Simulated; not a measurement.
# EuO (Fm-3m): relaxing the cell for a phonon run, part 2 of 2

Task: relax EuO (Fm-3m) tightly.

DFT PBEsol+U, scalar-relativistic, plane waves, PAW.

So far. Step 5 (The orders compared): The start carried on is the ferromagnetic one. Step 6 (Probe on a coarse mesh): The coarse mesh shows a gap of 0.17 eV and a pressure of -3.1 GPa.

### 7. Bringing the structure to rest, k-mesh 10×10×10, smearing width 0.01 eV

The cell and atoms are relaxed, since residual forces and stress would shift the frequencies.

input.yaml reads:

```yaml
crystal:
  lattice:
    - [0.0, 2.57195, 2.57195]
    - [2.57195, 0.0, 2.57195]
    - [2.57195, 2.57195, 0.0]
  atoms:
    - { symbol: Eu, position: [0.0, 0.0, 0.0], spin: 7.42 }
    - { symbol: O, position: [0.5, 0.5, 0.5] }
kpoints:
  mp_grid: { grid: [10, 10, 10] }
hamiltonian:
  xc: pbesol
  hubbard: { sites: [{ species: Eu, l: f, u_eff: 6.0 }] }
scf:
  occupations: { method: gaussian, width: 0.01 }
output:
  forces: true
  stress: true
  eigenvalues: true
  populations: true
  write_density: true
  write_potential: true
  elf: true
  volumetric_format: npy
magnetization:
  spin_polarized: true
relax:
  adjacent_minimum: "off"
  f_tol: 0.005
  max_steps: 80
  cell: { stress_tol: 0.05 }
```

Run with:

```bash
dft run input.yaml --threads 4 --pin off --max-ram 14336MiB --backend cpu --events-out ev --progress --plain --runs-dir out
```

Numbers of over 12 decimals in the logs are rounded to 6 here.

What it wrote:

```text
[...]
Crystal: 2 atoms, lattice volume = 34.027 Å³
Basis set: ecut = 420 eV, 645 PW (Γ), exchange–correlation on 50×50×50 points (8 copies of the dense FFT grid, shifted against one another)
Bands: 20, of which v1, the nominal top of the filled ones, is band 12 counted from 1 (11 counted from 0)
Symmetry: 48 space group operations
[...]
k-points: 47 of 1000
[...]
Starting moments: Σ|m| = 7.42 μB on 1 of 2 sites
[...]
SCF iter   1: F=—  HF=-9226.966704 eV  |F-HF|=—  |Δ(HF+E_count)|=         —  Δρ=3.36e-1 (↑3.36e-1 ↓2.62e-1)  dr2=6.27e0  dr2_m=2.69e1  M=7.000 μB ∫|m|=7.231 μB  β_m=1.00  ethr=3.10e-3  ⟨swp⟩=5.9  Hψ=7704  notcnv=0
[...]
SCF iter  13: F=-9227.986966 eV  HF=-9227.986966 eV  |F-HF|=9.09e-11  |Δ(HF+E_count)|=   7.74e-9  Δρ=9.52e-7 (↑9.52e-7 ↓4.83e-7)  dr2=1.91e-10  dr2_m=1.12e-10  M=7.000 μB ∫|m|=7.207 μB  ethr=1.01e-11  ⟨swp⟩=5.9  Hψ=9834  notcnv=0
SCF 1 converged in 13 iterations: F = -9227.986966 eV  dr2 = 1.91e-10
[...]
relax step   1: F+E_penalty+E_count = -9227.98696616 eV  Δ(F+E_penalty+E_count) = +0.000e0 eV  max|allowed force component| = 1.252e-29 eV/Å  Δτ_max = 0.0000 Å  P = -3.149 GPa  Ω = 34.027 Å³  (13 SCF iters, dr2 threshold 1.00e-7 eV, accepted)
Crystal: 2 atoms, lattice volume = 31.811 Å³
Basis set: ecut = 420 eV, 609 PW (Γ), exchange–correlation on 50×50×50 points (8 copies of the dense FFT grid, shifted against one another)
[...]
Starting moments: Σ|m| = 7.42 μB on 1 of 2 sites; this step starts from the density that it was given
[...]
SCF iter   7: F=-9227.993701 eV  HF=-9227.993701 eV  |F-HF|=1.95e-8  |Δ(HF+E_count)|=   2.78e-8  Δρ=1.30e-5 (↑1.11e-5 ↓1.30e-5)  dr2=1.60e-9  dr2_m=4.14e-8  M=7.000 μB ∫|m|=7.216 μB  ethr=8.70e-10  ⟨swp⟩=11.0  Hψ=12450  notcnv=0
SCF 2 converged in 7 iterations: F = -9227.993701 eV  dr2 = 1.60e-9
[...]
relax step   2: F+E_penalty+E_count = -9227.99370066 eV  Δ(F+E_penalty+E_count) = -6.734e-3 eV  max|allowed force component| = 8.842e-30 eV/Å  Δτ_max = 0.0000 Å  P = +3.577 GPa  Ω = 31.811 Å³  energy of the carried Pulay correction = +6.999e-3 eV  (7 SCF iters, dr2 threshold 2.00e-7 eV, rejected (line search))
Crystal: 2 atoms, lattice volume = 32.952 Å³
[...]
SCF iter  10: F=-9228.001621 eV  HF=-9228.001621 eV  |F-HF|=5.46e-12  |Δ(HF+E_count)|=  4.18e-10  Δρ=2.61e-7 (↑2.61e-7 ↓1.85e-7)  dr2=9.26e-12  dr2_m=1.27e-11  M=7.000 μB ∫|m|=7.211 μB  ethr=1.00e-12  ⟨swp⟩=5.0  Hψ=9008  notcnv=0
SCF 3 converged in 10 iterations: F = -9228.001621 eV  dr2 = 9.26e-12
relax step   3: F+E_penalty+E_count = -9228.00162082 eV  Δ(F+E_penalty+E_count) = -1.465e-2 eV  max|allowed force component| = 1.371e-29 eV/Å  Δτ_max = 0.0000 Å  P = -0.181 GPa  Ω = 32.952 Å³  energy of the carried Pulay correction = +3.336e-3 eV  (10 SCF iters, accepted)
[...]
relax step   4: F+E_penalty+E_count = -9228.00185822 eV  Δ(F+E_penalty+E_count) = -2.374e-4 eV  max|allowed force component| = 1.175e-29 eV/Å  Δτ_max = 0.0000 Å  P = -0.007 GPa  Ω = 32.889 Å³  energy of the carried Pulay correction = +3.536e-3 eV  (4 SCF iters, dr2 threshold 8.19e-8 eV, accepted)
[...]
relax step   5: F+E_penalty+E_count = -9227.99873448 eV  Δ(F+E_penalty+E_count) = +3.124e-3 eV  max|allowed force component| = 8.793e-30 eV/Å  Δτ_max = 0.0000 Å  P = -0.144 GPa  Ω = 32.889 Å³  stress off target by 1.44e-1 GPa  SCF on the basis re-selected at this cell (its energy is not comparable with the rows above)  (8 SCF iters)
[...]
relax step   6: F+E_penalty+E_count = -9227.99892073 eV  Δ(F+E_penalty+E_count) = -1.863e-4 eV  max|allowed force component| = 1.080e-29 eV/Å  Δτ_max = 0.0000 Å  P = +0.005 GPa  Ω = 32.836 Å³  energy of the carried Pulay correction = +1.635e-4 eV  (4 SCF iters, dr2 threshold 5.16e-8 eV, accepted)
[...]
SCF iter   6: F=-9227.998766 eV  HF=-9227.998766 eV  |F-HF|=1.82e-12  |Δ(HF+E_count)|=  2.18e-11  Δρ=6.20e-8 (↑6.20e-8 ↓1.60e-8)  dr2=1.00e-12  dr2_m=3.78e-13  M=7.000 μB ∫|m|=7.212 μB  ethr=1.00e-12  ⟨swp⟩=4.7  Hψ=8190  notcnv=0
SCF 7 converged in 6 iterations: F = -9227.998766 eV  dr2 = 1.00e-12
relax step   7: F+E_penalty+E_count = -9227.99876593 eV  Δ(F+E_penalty+E_count) = +1.548e-4 eV  max|allowed force component| = 6.886e-30 eV/Å  Δτ_max = 0.0000 Å  P = +0.002 GPa  Ω = 32.836 Å³  stress off target by 1.83e-3 GPa  SCF on the basis re-selected at this cell (its energy is not comparable with the rows above)  (6 SCF iters)
[...]
SCF converged after 6 iterations
Magnetization: 7.0000 μB (15.0000 up, 8.0000 down)
Absolute magnetization: 7.2122 μB (∫|ρ↑−ρ↓|, with the PAW one-centre terms)
[...]
Per-site moments (μB) at R_I (Å): [(6.727892, 1.048414), (-0.091180, 1.048414)]
Free energy (F): -9227.998766 eV
[...]
Internal energy: -9227.998760 eV  (E = F + TS)
E sigma→0 (E₀):  -9227.998763 eV
Entropy (-TS):   -0.000006 eV (-0.003 meV/atom)
Fermi energy:    13.138661 eV
[...]
--- Stress (GPa, compression-positive) ---
        0.001832      -0.000000      -0.000000
       -0.000000       0.001832      -0.000000
       -0.000000      -0.000000       0.001832
  P = ⅓ Tr σ = 0.0018 GPa (0.018 kbar)
--- Band table (eV; the first three rows and the last of 94) ---
  k-point 0 ↑: bands = [... 8 lower, 11.8281, 12.3436, 12.3436, 12.3436, 13.1488, 13.1488, 13.1488, 14.3071, ... 4 higher]
  k-point 1 ↑: bands = [... 8 lower, 11.8428, 12.3057, 12.3057, 12.3447, 12.9485, 13.0155, 13.0155, 14.8650, ... 4 higher]
  k-point 2 ↑: bands = [... 8 lower, 11.8852, 12.2189, 12.2189, 12.3473, 12.6612, 12.7399, 12.7399, 16.0792, ... 4 higher]
  k-point 46 ↓: bands = [... 8 lower, 16.0740, 18.0222, 20.0165, 22.4723, 22.5298, 22.6015, 22.8999, 22.9020, ... 4 higher]
Occupation matrices written to <dir>
--- Relaxed structure (5 steps of the walk, 4 accepted, 2 SCFs on fresh bases) ---
  F+E_penalty+E_count = -9227.99876593 eV   max|allowed force component| = 6.886e-30 eV/Å   (the final SCF, on the basis selected at the relaxed cell)
  cell:  # Å, volume = 32.8365 Å³
    - [0, 2.541609, 2.541609]
    - [2.541609, 0, 2.541609]
    - [2.541609, 2.541609, 0]
  atoms:
    - { symbol: Eu, position: [0, 0, 0] }
    - { symbol: O, position: [0.5, 0.5, 0.5] }
--- Löwdin populations: 2 sites ---
  site symbol       q [e]    m [muB]
     0     Eu     16.4540     7.1069
     1      O      6.5148    -0.1108
  spilling = 0.001357 (of n_electrons = 23.000000)
```

It took 6.4 s on 4 threads of Intel Xeon Platinum 8559C (Emerald Rapids), shared host; peak memory 0.46 GiB.

Step by step:

```csv
step,energy less that of the first step (eV),largest force component (eV/Å),pressure (GPa),volume (Å³)
1,0.0000,0.0000,-3.15,34.03
2,-0.0067,0.0000,3.58,31.81
3,-0.0147,0.0000,-0.18,32.95
4,-0.0149,0.0000,-0.01,32.89
5*,-0.0118,0.0000,-0.14,32.89
6,-0.0120,0.0000,0.00,32.84
7*,-0.0118,0.0000,0.00,32.84
```

Relaxation steps marked * repeat the geometry before them on a plane-wave basis chosen anew for their cell, so energy and pressure can jump there. Relaxation step 2 was tried and not accepted.

Forces are held to the 48 operations that the run works with; a distortion that breaks them can't arise in this run.

```csv
"conventional cell, symmetrised",before,after,change
a (Å),5.144,5.083,-1.2 %
b (Å),5.144,5.083,-1.2 %
c (Å),5.144,5.083,-1.2 %
volume (Å³/atom),17.01,16.42,-3.5 %
```

Final coordinates:

```xyz
2
Lattice="0.0000 2.5416 2.5416 2.5416 0.0000 2.5416 2.5416 2.5416 0.0000" Properties=species:S:1:pos:R:3 pbc="T T T"
Eu    0.0000    0.0000    0.0000
O     2.5416    2.5416    2.5416
```

This step gave:

```yaml
absolute_magnetization: 7.212 μB
site_moments: 6.728, -0.09118 μB
pressure: 0.001832 GPa
volume_per_atom: 16.42 Å³
gap_on_the_k_mesh: 0 eV
```

Spin density in the ac plane of the conventional cell at fractional y = 0.000, with atoms of Eu and O within 0.2 Å of it.

Ten even steps from '_' (0 e/Å³) to '@' (14 e/Å³), each cell a mean:
```
##::____________________..++
..________________________..
____________________________
____________________________
____________________________
____________::--..__________
__________..##@@--__________
__________..++##::__________
____________....____________
____________________________
____________________________
____________________________
--..______________________::
@@--____________________..##
```
Columns run along a (5.1 Å), rows up along c (5.1 Å), edges of the conventional cell, whose origin can differ from the input's. Atoms in or near the plane, at fractional coordinates: Eu at (0.00, 0.00), Eu at (0.50, 0.50), O at (0.50, 0.00), O at (0.00, 0.50).

Electrostatic potential energy in the ac plane of the conventional cell at fractional y = 0.000, with atoms of Eu and O within 0.2 Å of it. With pseudopotentials it is smooth inside the atoms' cores, unlike the true potential.

Ten even steps from '_' (-47 eV) to '@' (15 eV), each cell a mean:
```
__..++%%@@##--::++@@@@##--__
--==##@@@@@@##**%%@@@@%%**--
##%%@@@@@@@@@@@@@@@@@@@@%%##
@@@@@@@@@@@@%%%%@@@@@@@@@@@@
@@@@@@@@@@##++++**%%@@@@@@@@
==##@@@@%%==....--**@@@@%%++
..==@@@@##--____..++%%@@**::
::++@@@@##--____..++%%@@##--
**%%@@@@%%**----==##@@@@@@##
@@@@@@@@@@%%####%%@@@@@@@@@@
%%@@@@@@@@@@@@@@@@@@@@@@@@%%
++**%%@@@@@@@@@@@@@@@@@@##++
..--**@@@@%%++==##@@@@%%==..
__..++%%@@**::..==@@@@##--__
```
Columns run along a (5.1 Å; values clipped at the 3rd and 97th percentile), rows up along c (5.1 Å), edges of the conventional cell, whose origin can differ from the input's. Atoms in or near the plane, at fractional coordinates: Eu at (0.00, 0.00), Eu at (0.50, 0.50), O at (0.50, 0.00), O at (0.00, 0.50).

ELF in the ac plane of the conventional cell at fractional y = 0.000, with atoms of Eu and O within 0.2 Å of it. It is the smooth field of the valence electrons, not physical close to the nuclei.

Values, 14 rows by 14 columns, each cell a mean:
```
0.36 0.71 0.65 0.23 0.37 0.77 0.69 0.62 0.79 0.61 0.19 0.46 0.74 0.50
0.75 0.73 0.48 0.14 0.29 0.65 0.77 0.78 0.73 0.48 0.14 0.30 0.64 0.74
0.49 0.38 0.18 0.06 0.14 0.29 0.37 0.39 0.33 0.20 0.07 0.11 0.30 0.46
0.20 0.16 0.11 0.05 0.06 0.14 0.23 0.25 0.19 0.10 0.05 0.07 0.14 0.19
0.63 0.56 0.35 0.11 0.18 0.48 0.65 0.68 0.58 0.32 0.10 0.20 0.48 0.61
0.76 0.78 0.56 0.16 0.38 0.73 0.71 0.63 0.74 0.58 0.19 0.33 0.73 0.79
0.46 0.76 0.63 0.20 0.49 0.75 0.36 0.16 0.63 0.68 0.25 0.39 0.78 0.62
0.62 0.79 0.61 0.19 0.46 0.74 0.50 0.36 0.71 0.65 0.23 0.37 0.77 0.69
0.78 0.73 0.48 0.14 0.30 0.64 0.74 0.75 0.73 0.48 0.14 0.29 0.65 0.77
0.39 0.33 0.20 0.07 0.11 0.30 0.46 0.49 0.38 0.18 0.06 0.14 0.29 0.37
0.25 0.19 0.10 0.05 0.07 0.14 0.19 0.20 0.16 0.11 0.05 0.06 0.14 0.23
0.68 0.58 0.32 0.10 0.20 0.48 0.61 0.63 0.56 0.35 0.11 0.18 0.48 0.65
0.63 0.74 0.58 0.19 0.33 0.73 0.79 0.76 0.78 0.56 0.16 0.38 0.73 0.71
0.16 0.63 0.68 0.25 0.39 0.78 0.62 0.46 0.76 0.63 0.20 0.49 0.75 0.36
```
Columns run along a (5.1 Å), rows up along c (5.1 Å), edges of the conventional cell, whose origin can differ from the input's. Atoms in or near the plane, at fractional coordinates: Eu at (0.00, 0.00), Eu at (0.50, 0.50), O at (0.50, 0.00), O at (0.00, 0.50).

In this step the volume went from 17.01 to 16.42 Å³/atom.

### 8. Relaxation, k-mesh 14×14×14, smearing width 0.1 eV

The relaxation is repeated from its end, on the mesh and smearing that suit the cell and gap now reached.

input.yaml, the sections that differ from step 7:

```yaml
crystal:
  lattice:
    - [0.0, 2.5416091146, 2.5416091146]
    - [2.5416091146, 0.0, 2.5416091146]
    - [2.5416091146, 2.5416091146, 0.0]
  atoms:
    - { symbol: Eu, position: [0.0, 0.0, 0.0], spin: 7.4 }
    - { symbol: O, position: [0.5, 0.5, 0.5] }
kpoints:
  mp_grid: { grid: [14, 14, 14] }
scf:
  occupations: { method: gaussian, width: 0.1 }
output:
  forces: true
  stress: true
  eigenvalues: true
  populations: true
# hamiltonian, magnetization, relax: as in step 7
```

What it wrote:

```text
[...]
Crystal: 2 atoms, lattice volume = 32.836 Å³
Basis set: ecut = 420 eV, 645 PW (Γ), exchange–correlation on 50×50×50 points (8 copies of the dense FFT grid, shifted against one another)
Bands: 20, of which v1, the nominal top of the filled ones, is band 12 counted from 1 (11 counted from 0)
Symmetry: 48 space group operations
[...]
- [0.0, 2.5416091146, 2.5416091146]
    - [2.5416091146, 0.0, 2.5416091146]
    - [2.5416091146, 2.5416091146, 0.0]
  atoms:
    - { symbol: Eu, position: [0.0, 0.0, 0.0] }
    - { symbol: O, position: [0.500000, 0.500000, 0.500000] }
--- Löwdin populations: 2 sites ---
  site symbol       q [e]    m [muB]
     0     Eu     16.4538     7.1064
     1      O      6.5150    -0.1103
  spilling = 0.001357 (of n_electrons = 23.000000)
[key lines of the parts left out:]
SCF converged after 5 iterations
Magnetization: 7.0000 μB (15.0000 up, 8.0000 down)
Free energy (F): -9227.999098 eV
Fermi energy:    13.195102 eV
P = ⅓ Tr σ = 0.0294 GPa (0.294 kbar)
```

Wall time 4.2 s (4 threads); peak memory 0.53 GiB; 15 s of CPU time.

Little changed from the start: no atom moved by 0.005 Å and no cell edge by 0.1 %.

Numbers from this step:

* absolute magnetization: 7.211 μB
* site moments: 6.728, -0.09081 μB
* pressure: 0.02938 GPa

In this step the volume went from 16.42 to 16.42 Å³/atom.

### 9. Tight relaxation

Phonons need a cell at rest on their own settings, so the relaxation is repeated with tight tolerances on forces and stress on the k mesh and occupations of the first response run.

input.yaml, the sections that differ from step 8:

```yaml
kpoints:
  mp_grid: { grid: [16, 16, 16] }
scf:
  occupations: { method: gaussian, width: 0.15 }
relax:
  adjacent_minimum: "off"
  f_tol: 0.001
  max_steps: 60
  cell: { stress_tol: 0.01 }
# crystal, hamiltonian, output, magnetization: as in step 8
```

What it wrote:

```text
[...]
Crystal: 2 atoms, lattice volume = 32.836 Å³
Basis set: ecut = 420 eV, 645 PW (Γ), exchange–correlation on 50×50×50 points (8 copies of the dense FFT grid, shifted against one another)
Bands: 20, of which v1, the nominal top of the filled ones, is band 12 counted from 1 (11 counted from 0)
Symmetry: 48 space group operations
[...]
cell:  # Å, volume = 32.8427 Å³
    - [0, 2.541771, 2.541771]
    - [2.541771, 0, 2.541771]
    - [2.541771, 2.541771, 0]
  atoms:
    - { symbol: Eu, position: [0, 0, 0] }
    - { symbol: O, position: [0.500000, 0.500000, 0.500000] }
--- Löwdin populations: 2 sites ---
  site symbol       q [e]    m [muB]
     0     Eu     16.4538     7.1065
     1      O      6.5150    -0.1105
  spilling = 0.001357 (of n_electrons = 23.000000)
[key lines of the parts left out:]
SCF converged after 6 iterations
Magnetization: 7.0000 μB (15.0000 up, 8.0000 down)
Free energy (F): -9227.999198 eV
Fermi energy:    13.236786 eV
P = ⅓ Tr σ = 0.0010 GPa (0.010 kbar)
```

The job ended after 8.6 s (4 threads; peak memory 0.59 GiB; 31 s of CPU time).

Little changed from the start: no atom moved by 0.005 Å and no cell edge by 0.1 %.

This step gave:

* absolute magnetization: 7.212 μB
* site moments: 6.728, -0.09093 μB
* pressure: 9.51e-4 GPa

The forces vanish by symmetry and the pressure is 0.001 GPa, within the tolerances set. The cell now holds 16.42 Å³/atom.

### 10. Results

```json
{
  "space group after relaxation (within 0.01 Å)": "Fm-3m",
  "lattice constant a": "5.084 Å",
  "lattice constant b": "5.084 Å",
  "lattice constant c": "5.084 Å",
  "volume per atom": "16.4 Å³"
}
```

What this shows: The forces vanish by symmetry and the pressure is 0.001 GPa, within the tolerances set. The cell now holds 16.42 Å³/atom. The relaxation keeps the symmetry of its start, so it says nothing on stability against lower symmetry. The magnetic state is the one that the run reached from its starting moments; a lower one was not ruled out. Spin-orbit coupling is left out, which can matter for the heavy elements here.

Calculation against experiment:

| quantity | measured | PBEsol+U, PAW |
| --- | --- | --- |
| lattice constant a (Å) | 5.144 | 5.084 (-1.2 %) |

Measured values from arxiv:0903.1632 (2009).

Verdict: The lattice constant a is off by -1.2 %. The magnetic state of these runs (an ordered one) need not be that of the sample, so the match is not graded. Zero-point motion and thermal expansion (measured at up to 300 K) are not in the computed lattice constants.

[Logs are printed without paths, hosts, clocks, repeated set-up lines and the standing remarks that a program may print on its own settings, such as how far it seeks lower states.]

[Hosts, paths, dates, database ids (printed as entryN), source tags and the programs' standing remarks are cut or masked in the printed files.]
